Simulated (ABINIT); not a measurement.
# CdSe (Cadmoselite): a self-consistent loop beyond G0W0, cycle by cycle, part 2 of 3

Wanted: G0W0 and self-consistent gaps of CdSe (Cadmoselite), with the cost of the cycles.

ABINIT 10.8.3; PBE and many-body steps on it, plane waves. Known limits of the many-body steps: not at the basis limit; mesh may overstate the screening; no spin-orbit coupling; coarse k mesh.

So far. Step 5 (evGW0, cycle 1): Against G0W0 in ABINIT (3×3×2 mesh, 118 bands, screening to 106.1 eV, Godby-Needs plasmon pole), the gap moves by +0.082 eV. This first cycle still uses the starting levels; it takes the full correction, at all points of the mesh, and its linearised value is 1.203 eV, which differs from the one-shot value, so the two runs differ in points or set-up as well. Step 6 (evGW0, cycle 2): Against the cycle before, the gap moves by −0.025 eV.

The database entry behind the starting cell differs from later determinations by our own check (inner coordinate of an old entry), so it need not match the best structure at ambient conditions.

### Step 7. evGW0, cycle 3

Level of this step: evGW0 on PBE, plane waves, norm-conserving pseudopotentials (ABINIT).

The input, run.abi:

```
acell 3*1.0 Angstrom
rprim 
  4.300000000016 -0.000000000004 0.000000000000
  -2.150000000005 3.723909236288 0.000000000000
  0.000000000000 0.000000000000 7.020000000000
ntypat 2
znucl 48 34
natom 4
typat 1 1 2 2
xred 
  0.333333333333 0.666666666667 0.000000000000
  0.666666666667 0.333333333333 0.500000000000
  0.333333333333 0.666666666667 0.385000000000
  0.666666666667 0.333333333333 0.885000000000
pp_dirpath "pseudos"
pseudos "Cd.upf, Se.upf"
ecut 48
ngkpt 3 3 2
nshiftk 1
shiftk 0 0 0
kptopt 1
chksymbreak 0
istwfk *1
occopt 1
irdwfk 1
optdriver 4
nband 118
gwcalctyp 10
ecutsigx 48
symsigma 1
nkptgw 6
kptgw 
  0.0000000000 0.0000000000 0.0000000000
  0.3333333333 0.0000000000 0.0000000000
  0.3333333333 0.3333333333 0.0000000000
  0.0000000000 0.0000000000 0.5000000000
  0.3333333333 0.0000000000 0.5000000000
  0.3333333333 0.3333333333 0.5000000000
bdgw 
  29 52
  29 52
  29 52
  29 52
  29 52
  29 52
ecuteps 3.9
irdscr 1
ppmodel 1
irdqps 1
indata_prefix "in"
outdata_prefix "out"
tmpdata_prefix "tmp"
```

Run with:

```console
$ OMP_NUM_THREADS=1 mpirun -n 8 abinit run.abi > log
```

Log:

```text
.Version 10.8.3 of ABINIT. v10.8.2 released Aug 2026.

 Symmetries : space group P6_3 m c (#186); Bravais hP (primitive hexag.)
[... echo of the input left out ...]
== DATASET  1 ==================================================================
-   mpi_nproc: 8, omp_nthreads: 1 (-1 if OMP is not activated)

--- !DatasetInfo
iteration_state: {dtset: 1, }
dimensions: {natom: 4, nkpt: 6, mband: 118, nsppol: 1, nspinor: 1, nspden: 1, mpw: 12066, }
cutoff_energies: {ecut:  48.0, pawecutdg:  -1.0, }
[...]
.  kptgw no:  4; Maximum DeltaE = (  -0.010  -0.004) for band index: 17
.  kptgw no:  5; Maximum DeltaE = (   0.004  -0.000) for band index: 23
.  kptgw no:  6; Maximum DeltaE = (   0.005   0.001) for band index:  3

== END DATASET(S) ==============================================================
================================================================================

 -outvars: echo values of variables after computation  --------
           etotal      0.0000000000E+00
            nband         118
             nkpt           6
          spgroup         186
 [... the other variables as echoed above ...]

 Calculation completed.
```

It took 1.8 min on 8 MPI ranks of Intel Xeon Platinum 8488C (Sapphire Rapids), shared host; peak memory 6.8 GiB.

This step gave:

| Quantity | Value |
| --- | --- |
| quasiparticle gap on the mesh | 1.284 eV |
| gap of the density functional on the mesh | 0.7010 eV |
| k of the valence top | 0, 0, 0 |
| k of the conduction bottom | 0, 0, 0 |
| least direct quasiparticle gap on the computed points | 1.284 eV |

Against the cycle before, the gap moves by −0.002 eV.

### Step 8. Screening, 3×3×2 mesh, 118 bands, screening to 106.1 eV

This step: RPA screening on PBE, plane waves, norm-conserving pseudopotentials.

The input, run.abi:

```
acell 3*1.0 Angstrom
rprim 
  4.300000000016 -0.000000000004 0.000000000000
  -2.150000000005 3.723909236288 0.000000000000
  0.000000000000 0.000000000000 7.020000000000
ntypat 2
znucl 48 34
natom 4
typat 1 1 2 2
xred 
  0.333333333333 0.666666666667 0.000000000000
  0.666666666667 0.333333333333 0.500000000000
  0.333333333333 0.666666666667 0.385000000000
  0.666666666667 0.333333333333 0.885000000000
pp_dirpath "pseudos"
pseudos "Cd.upf, Se.upf"
ecut 48
ngkpt 3 3 2
nshiftk 1
shiftk 0 0 0
kptopt 1
chksymbreak 0
istwfk *1
occopt 1
irdwfk 1
optdriver 3
nband 118
ecuteps 3.9
inclvkb 2
awtr 1
symchi 1
gwcalctyp 10
mbpt_sciss 0.758 eV
nqptdm 1
qptdm 
  0 0 0
indata_prefix "in"
outdata_prefix "out"
tmpdata_prefix "tmp"
```

Log:

```text
.Version 10.8.3 of ABINIT. v10.8.2 released Aug 2026.

 Symmetries : space group P6_3 m c (#186); Bravais hP (primitive hexag.)
[... echo of the input left out ...]
== DATASET  1 ==================================================================
-   mpi_nproc: 8, omp_nthreads: 1 (-1 if OMP is not activated)

--- !DatasetInfo
iteration_state: {dtset: 1, }
dimensions: {natom: 4, nkpt: 6, mband: 118, nsppol: 1, nspinor: 1, nspden: 1, mpw: 12066, }
cutoff_energies: {ecut:  48.0, pawecutdg:  -1.0, }
electrons: {nelect:   8.80000000E+01, charge:   0.00000000E+00, occopt:   1.00000000E+00, tsmear:   1.00000000E-02, }

 SCREENING: Calculation of the susceptibility and dielectric matrices

 Based on a program developped by R.W. Godby, V. Olevano, G. Onida, and L. Reining.
 Incorporated in ABINIT by V. Olevano, G.-M. Rignanese, and M. Torrent.
.Using double precision arithmetic ; gwpc =  8

[... cell and pseudopotentials left out ...]
--------------------------------------------------------------------------------

 ==== K-mesh for the wavefunctions ====
 Number of points in the irreducible wedge :     6
[... list of points left out ...]
 Together with 12 symmetry operations and time-reversal symmetry
 yields    18 points in the full Brillouin Zone.

 ==== Q-mesh for the screening function ====
 Number of points in the irreducible wedge :     6
[... list of points left out ...]
 Together with 12 symmetry operations and time-reversal symmetry
 yields    18 points in the full Brillouin Zone.

 setmesh: FFT mesh size selected  =    30x   30x   54
          total number of points  =        48600

 vcoul_init : cutoff-mode = AUXILIARY_FUNCTION
 q-points for optical limit:   1
     1)      0.000010    0.000020    0.000030

 Dielectric matrix will be calculated only for some
 selected q points provided by the user through the input variables
 nqptdm and qptdm

- screening: taking advantage of time-reversal symmetry
- Maximum band index for partially occupied states nbvw = 44
- Remaining bands to be divided among processors   nbcw = 74
- Number of bands treated by each node ~9

 rdqps: reading QP wavefunctions of the previous step
        looking for file in_QPS
 file not found, 1st iteration initialized with KS eigenelements

 screening : performing a first self-consistency
 update of the energies in W by a scissor operator
 applying a scissor operator of [eV] :   0.758

 Number of electrons calculated from density =   88.0000; Expected =   88.0000
 average of density, n =  0.116006
 r_s =    1.2720
 omega_plasma =   32.8546 [eV]

 calculating chi0 at frequencies [eV] :
  1    0.000000E+00    0.000000E+00
  2    0.000000E+00    3.285461E+01

--------------------------------------------------------------------------------
  q-point number  1        q = ( 0.000000, 0.000000, 0.000000) [r.l.u.]
--------------------------------------------------------------------------------
[... chi0 elements left out ...]
 For q-point:  0.000010 0.000020 0.000030
  dielectric constant =  25.0186
  dielectric constant without local fields =  26.0491

  Average fulfillment of the sum rule on Im[epsilon] for q-point    1 :     29.43  [%]
[... wings left out ...]
== END DATASET(S) ==============================================================
================================================================================

 -outvars: echo values of variables after computation  --------
           etotal      0.0000000000E+00
            nband         118
             nkpt           6
          spgroup         186
 [... the other variables as echoed above ...]

 Calculation completed.
```

Run time: 33 s. Hardware: 8 MPI ranks; peak memory 3.4 GiB.

This step gave:

| Property | Result |
| --- | --- |
| ε∞ with local fields, on this mesh, along the program's q direction | 25.02 |
| the same without local fields | 26.05 |
| plasma frequency | 32.85 eV |
| plane waves in the screening matrix | 287 |

This screening uses the functional's bands under a rigid shift, the mean opening of the cycle before.

### Step 9. Screening, 3×3×2 mesh, 118 bands, screening to 106.1 eV

This step: RPA screening on PBE from quasiparticle energies, plane waves, norm-conserving pseudopotentials.

Changes to run.abi since step 8:

```diff
@@ -31,7 +31,11 @@
 symchi 1
+irdqps 1
 gwcalctyp 10
-mbpt_sciss 0.758 eV
-nqptdm 1
+nqptdm 5
 qptdm 
-  0 0 0
+  0.3333333333 0.0000000000 0.0000000000
+  0.3333333333 0.3333333333 0.0000000000
+  0.0000000000 0.0000000000 0.5000000000
+  0.3333333333 0.0000000000 0.5000000000
+  0.3333333333 0.3333333333 0.5000000000
 indata_prefix "in"
```

The input, mrgscr.stdin:

```
2
merged
q0_SCR
out_SCR
1
```

Run with:

```console
$ OMP_NUM_THREADS=1 mpirun -n 8 abinit run.abi > log; mrgscr < mrgscr.stdin
```

Log:

```text
.Version 10.8.3 of ABINIT. v10.8.2 released Aug 2026.

 Symmetries : space group P6_3 m c (#186); Bravais hP (primitive hexag.)
[... echo of the input left out ...]
== DATASET  1 ==================================================================
-   mpi_nproc: 8, omp_nthreads: 1 (-1 if OMP is not activated)

--- !DatasetInfo
iteration_state: {dtset: 1, }
dimensions: {natom: 4, nkpt: 6, mband: 118, nsppol: 1, nspinor: 1, nspden: 1, mpw: 12066, }
cutoff_energies: {ecut:  48.0, pawecutdg:  -1.0, }
[...]
q-point number  1        q = ( 0.333333, 0.000000, 0.000000) [r.l.u.]
--------------------------------------------------------------------------------
[... chi0 elements left out ...]
  Average fulfillment of the sum rule on Im[epsilon] for q-point    2 :     32.84  [%]

--------------------------------------------------------------------------------
  q-point number  2        q = ( 0.333333, 0.333333, 0.000000) [r.l.u.]
--------------------------------------------------------------------------------
[... chi0 elements left out ...]
  Average fulfillment of the sum rule on Im[epsilon] for q-point    3 :     31.02  [%]

 [... 3 further q-points ...]
```

Elapsed: 24 s, on 8 MPI ranks; peak memory 3.1 GiB; 3.1 min of CPU time.

This step gave:

* plasma frequency: 32.85 eV
* plane waves in the screening matrix: 287

This screening reads the quasiparticle levels of the cycle before.

### Step 10. evGW, cycle 1

This step: evGW on PBE, plane waves, norm-conserving pseudopotentials.

Changes to run.abi since step 9:

```diff
@@ -25,12 +25,10 @@
 irdwfk 1
-optdriver 3
+optdriver 4
 nband 118
-ecuteps 3.9
-inclvkb 2
-awtr 1
-symchi 1
-irdqps 1
 gwcalctyp 10
-nqptdm 5
-qptdm 
+ecutsigx 48
+symsigma 1
+nkptgw 6
+kptgw 
+  0.0000000000 0.0000000000 0.0000000000
   0.3333333333 0.0000000000 0.0000000000
@@ -40,2 +38,13 @@
   0.3333333333 0.3333333333 0.5000000000
+bdgw 
+  29 52
+  29 52
+  29 52
+  29 52
+  29 52
+  29 52
+ecuteps 3.9
+irdscr 1
+ppmodel 1
+irdqps 1
 indata_prefix "in"
```

Run with:

```console
$ OMP_NUM_THREADS=1 mpirun -n 8 abinit run.abi > log
```

Log:

```text
.Version 10.8.3 of ABINIT. v10.8.2 released Aug 2026.

 Symmetries : space group P6_3 m c (#186); Bravais hP (primitive hexag.)
[... echo of the input left out ...]
== DATASET  1 ==================================================================
-   mpi_nproc: 8, omp_nthreads: 1 (-1 if OMP is not activated)

--- !DatasetInfo
iteration_state: {dtset: 1, }
dimensions: {natom: 4, nkpt: 6, mband: 118, nsppol: 1, nspinor: 1, nspden: 1, mpw: 12066, }
cutoff_energies: {ecut:  48.0, pawecutdg:  -1.0, }
[...]
.  kptgw no:  4; Maximum DeltaE = (   0.087  -0.003) for band index:  1
.  kptgw no:  5; Maximum DeltaE = (  -0.159   0.000) for band index:  6
.  kptgw no:  6; Maximum DeltaE = (   0.088  -0.000) for band index:  4

== END DATASET(S) ==============================================================
================================================================================

 -outvars: echo values of variables after computation  --------
           etotal      0.0000000000E+00
            nband         118
             nkpt           6
          spgroup         186
 [... the other variables as echoed above ...]

 Calculation completed.
```

Run time: 1.8 min. Hardware: 8 MPI ranks; peak memory 6.8 GiB; 14 min of CPU time.

This step gave:

```yaml
quasiparticle_gap_on_the_mesh: 1.413 eV
gap_of_the_density_functional_on_the_mesh: 0.7010 eV
k_of_the_valence_top: 0, 0, 0
k_of_the_conduction_bottom: 0, 0, 0
least_direct_quasiparticle_gap_on_the_computed_points: 1.413 eV
```

Against G0W0 in ABINIT (3×3×2 mesh, 118 bands, screening to 106.1 eV, Godby-Needs plasmon pole), the gap moves by +0.184 eV.

### Step 11. Screening, 3×3×2 mesh, 118 bands, screening to 106.1 eV

This step: RPA screening on PBE, plane waves, norm-conserving pseudopotentials.

The input, run.abi:

```
acell 3*1.0 Angstrom
rprim 
  4.300000000016 -0.000000000004 0.000000000000
  -2.150000000005 3.723909236288 0.000000000000
  0.000000000000 0.000000000000 7.020000000000
ntypat 2
znucl 48 34
natom 4
typat 1 1 2 2
xred 
  0.333333333333 0.666666666667 0.000000000000
  0.666666666667 0.333333333333 0.500000000000
  0.333333333333 0.666666666667 0.385000000000
  0.666666666667 0.333333333333 0.885000000000
pp_dirpath "pseudos"
pseudos "Cd.upf, Se.upf"
ecut 48
ngkpt 3 3 2
nshiftk 1
shiftk 0 0 0
kptopt 1
chksymbreak 0
istwfk *1
occopt 1
irdwfk 1
optdriver 3
nband 118
ecuteps 3.9
inclvkb 2
awtr 1
symchi 1
gwcalctyp 10
mbpt_sciss 0.912 eV
nqptdm 1
qptdm 
  0 0 0
indata_prefix "in"
outdata_prefix "out"
tmpdata_prefix "tmp"
```

Log:

```text
.Version 10.8.3 of ABINIT. v10.8.2 released Aug 2026.

 Symmetries : space group P6_3 m c (#186); Bravais hP (primitive hexag.)
[... echo of the input left out ...]
== DATASET  1 ==================================================================
-   mpi_nproc: 8, omp_nthreads: 1 (-1 if OMP is not activated)

--- !DatasetInfo
iteration_state: {dtset: 1, }
dimensions: {natom: 4, nkpt: 6, mband: 118, nsppol: 1, nspinor: 1, nspden: 1, mpw: 12066, }
cutoff_energies: {ecut:  48.0, pawecutdg:  -1.0, }
[...]
[... chi0 elements left out ...]
 For q-point:  0.000010 0.000020 0.000030
  dielectric constant =  23.1299
  dielectric constant without local fields =  24.0731

  Average fulfillment of the sum rule on Im[epsilon] for q-point    1 :     29.63  [%]
[... wings left out ...]
== END DATASET(S) ==============================================================
================================================================================

 -outvars: echo values of variables after computation  --------
           etotal      0.0000000000E+00
            nband         118
             nkpt           6
          spgroup         186
 [... the other variables as echoed above ...]

 Calculation completed.
```

Elapsed: 32 s, on 8 MPI ranks; peak memory 3.4 GiB; 4.3 min of CPU time.

Numbers from this step:

* ε∞ with local fields, on this mesh, along the program's q direction: 23.13
* the same without local fields: 24.07
* plasma frequency: 32.85 eV
* plane waves in the screening matrix: 287

This screening uses the functional's bands under a rigid shift, the mean opening of the cycle before.

### Step 12. Screening, 3×3×2 mesh, 118 bands, screening to 106.1 eV

This step: RPA screening on PBE from quasiparticle energies, plane waves, norm-conserving pseudopotentials.

Changes to run.abi since step 11:

```diff
@@ -31,7 +31,11 @@
 symchi 1
+irdqps 1
 gwcalctyp 10
-mbpt_sciss 0.912 eV
-nqptdm 1
+nqptdm 5
 qptdm 
-  0 0 0
+  0.3333333333 0.0000000000 0.0000000000
+  0.3333333333 0.3333333333 0.0000000000
+  0.0000000000 0.0000000000 0.5000000000
+  0.3333333333 0.0000000000 0.5000000000
+  0.3333333333 0.3333333333 0.5000000000
 indata_prefix "in"
```

mrgscr.stdin is that of step 9.

Run with:

```console
$ OMP_NUM_THREADS=1 mpirun -n 8 abinit run.abi > log; mrgscr < mrgscr.stdin
```

Log:

```text
.Version 10.8.3 of ABINIT. v10.8.2 released Aug 2026.

 Symmetries : space group P6_3 m c (#186); Bravais hP (primitive hexag.)
[... echo of the input left out ...]
== DATASET  1 ==================================================================
-   mpi_nproc: 8, omp_nthreads: 1 (-1 if OMP is not activated)

--- !DatasetInfo
iteration_state: {dtset: 1, }
dimensions: {natom: 4, nkpt: 6, mband: 118, nsppol: 1, nspinor: 1, nspden: 1, mpw: 12066, }
cutoff_energies: {ecut:  48.0, pawecutdg:  -1.0, }
[...]
q-point number  1        q = ( 0.333333, 0.000000, 0.000000) [r.l.u.]
--------------------------------------------------------------------------------
[... chi0 elements left out ...]
  Average fulfillment of the sum rule on Im[epsilon] for q-point    2 :     33.09  [%]

--------------------------------------------------------------------------------
  q-point number  2        q = ( 0.333333, 0.333333, 0.000000) [r.l.u.]
--------------------------------------------------------------------------------
[... chi0 elements left out ...]
  Average fulfillment of the sum rule on Im[epsilon] for q-point    3 :     31.21  [%]

 [... 3 further q-points ...]
```

The job ended after 23 s (8 MPI ranks; peak memory 3.1 GiB).

This step gave:

```
plasma frequency                    : 32.85 eV
plane waves in the screening matrix : 287
```

This screening reads the quasiparticle levels of the cycle before.

### Step 13. evGW, cycle 2

This step: evGW on PBE, plane waves, norm-conserving pseudopotentials.

Changes to run.abi since step 12:

```diff
@@ -25,12 +25,10 @@
 irdwfk 1
-optdriver 3
+optdriver 4
 nband 118
-ecuteps 3.9
-inclvkb 2
-awtr 1
-symchi 1
-irdqps 1
 gwcalctyp 10
-nqptdm 5
-qptdm 
+ecutsigx 48
+symsigma 1
+nkptgw 6
+kptgw 
+  0.0000000000 0.0000000000 0.0000000000
   0.3333333333 0.0000000000 0.0000000000
@@ -40,2 +38,13 @@
   0.3333333333 0.3333333333 0.5000000000
+bdgw 
+  29 52
+  29 52
+  29 52
+  29 52
+  29 52
+  29 52
+ecuteps 3.9
+irdscr 1
+ppmodel 1
+irdqps 1
 indata_prefix "in"
```

Run with:

```console
$ OMP_NUM_THREADS=1 mpirun -n 8 abinit run.abi > log
```

Log:

```text
.Version 10.8.3 of ABINIT. v10.8.2 released Aug 2026.

 Symmetries : space group P6_3 m c (#186); Bravais hP (primitive hexag.)
[... echo of the input left out ...]
== DATASET  1 ==================================================================
-   mpi_nproc: 8, omp_nthreads: 1 (-1 if OMP is not activated)

--- !DatasetInfo
iteration_state: {dtset: 1, }
dimensions: {natom: 4, nkpt: 6, mband: 118, nsppol: 1, nspinor: 1, nspden: 1, mpw: 12066, }
cutoff_energies: {ecut:  48.0, pawecutdg:  -1.0, }
[...]
.  kptgw no:  4; Maximum DeltaE = (  -0.020   0.001) for band index: 10
.  kptgw no:  5; Maximum DeltaE = (  -0.013  -0.001) for band index:  7
.  kptgw no:  6; Maximum DeltaE = (  -0.019   0.000) for band index:  7

== END DATASET(S) ==============================================================
================================================================================

 -outvars: echo values of variables after computation  --------
           etotal      0.0000000000E+00
            nband         118
             nkpt           6
          spgroup         186
 [... the other variables as echoed above ...]

 Calculation completed.
```

It took 1.8 min on 8 MPI ranks; peak memory 6.8 GiB; 14 min of CPU time.

This step gave:

| Item | Value |
| --- | --- |
| quasiparticle gap on the mesh | 1.426 eV |
| gap of the density functional on the mesh | 0.7010 eV |
| k of the valence top | 0, 0, 0 |
| k of the conduction bottom | 0, 0, 0 |
| least direct quasiparticle gap on the computed points | 1.426 eV |

Against the cycle before, the gap moves by +0.013 eV.

### Step 14. Screening, 3×3×2 mesh, 118 bands, screening to 106.1 eV

This step: RPA screening on PBE, plane waves, norm-conserving pseudopotentials.

The input, run.abi:

```
acell 3*1.0 Angstrom
rprim 
  4.300000000016 -0.000000000004 0.000000000000
  -2.150000000005 3.723909236288 0.000000000000
  0.000000000000 0.000000000000 7.020000000000
ntypat 2
znucl 48 34
natom 4
typat 1 1 2 2
xred 
  0.333333333333 0.666666666667 0.000000000000
  0.666666666667 0.333333333333 0.500000000000
  0.333333333333 0.666666666667 0.385000000000
  0.666666666667 0.333333333333 0.885000000000
pp_dirpath "pseudos"
pseudos "Cd.upf, Se.upf"
ecut 48
ngkpt 3 3 2
nshiftk 1
shiftk 0 0 0
kptopt 1
chksymbreak 0
istwfk *1
occopt 1
irdwfk 1
optdriver 3
nband 118
ecuteps 3.9
inclvkb 2
awtr 1
symchi 1
gwcalctyp 10
mbpt_sciss 0.927 eV
nqptdm 1
qptdm 
  0 0 0
indata_prefix "in"
outdata_prefix "out"
tmpdata_prefix "tmp"
```

Log:

```text
.Version 10.8.3 of ABINIT. v10.8.2 released Aug 2026.

 Symmetries : space group P6_3 m c (#186); Bravais hP (primitive hexag.)
[... echo of the input left out ...]
== DATASET  1 ==================================================================
-   mpi_nproc: 8, omp_nthreads: 1 (-1 if OMP is not activated)

--- !DatasetInfo
iteration_state: {dtset: 1, }
dimensions: {natom: 4, nkpt: 6, mband: 118, nsppol: 1, nspinor: 1, nspden: 1, mpw: 12066, }
cutoff_energies: {ecut:  48.0, pawecutdg:  -1.0, }
[...]
[... chi0 elements left out ...]
 For q-point:  0.000010 0.000020 0.000030
  dielectric constant =  22.9637
  dielectric constant without local fields =  23.8995

  Average fulfillment of the sum rule on Im[epsilon] for q-point    1 :     29.65  [%]
[... wings left out ...]
== END DATASET(S) ==============================================================
================================================================================

 -outvars: echo values of variables after computation  --------
           etotal      0.0000000000E+00
            nband         118
             nkpt           6
          spgroup         186
 [... the other variables as echoed above ...]

 Calculation completed.
```

It took 33 s on 8 MPI ranks; peak memory 3.4 GiB; 4.4 min of CPU time.

Numbers from this step:

- ε∞ with local fields, on this mesh, along the program's q direction: 22.96
- the same without local fields: 23.90
- plasma frequency: 32.85 eV
- plane waves in the screening matrix: 287

This screening uses the functional's bands under a rigid shift, the mean opening of the cycle before.

(Part 2 of 3 ends here.)

[Paths, hosts, dates, memory and timing lines, banners, echoed tables and standing remarks are left out of the program output.]

[Logs are printed without paths, hosts, clocks, repeated set-up lines and the standing remarks that a program may print on its own settings, such as how far it seeks lower states.]

[Runs of the session that timed out or met a known fault of the program may be left out.]

[Hosts, paths, dates, database ids (printed as entryN), source tags and the programs' standing remarks are cut or masked in the printed files.]

[G0W0 gaps are taken among the corrected bands and points alone; a level outside them can change the order at an edge.]

[Where the unnamed code stands beside ABINIT at settings called matched, ABINIT's density can come from a denser mesh and the files from another edition; pairs whose starting gaps differed by over 0.03 eV were left out, so agreement reads better than it is.]
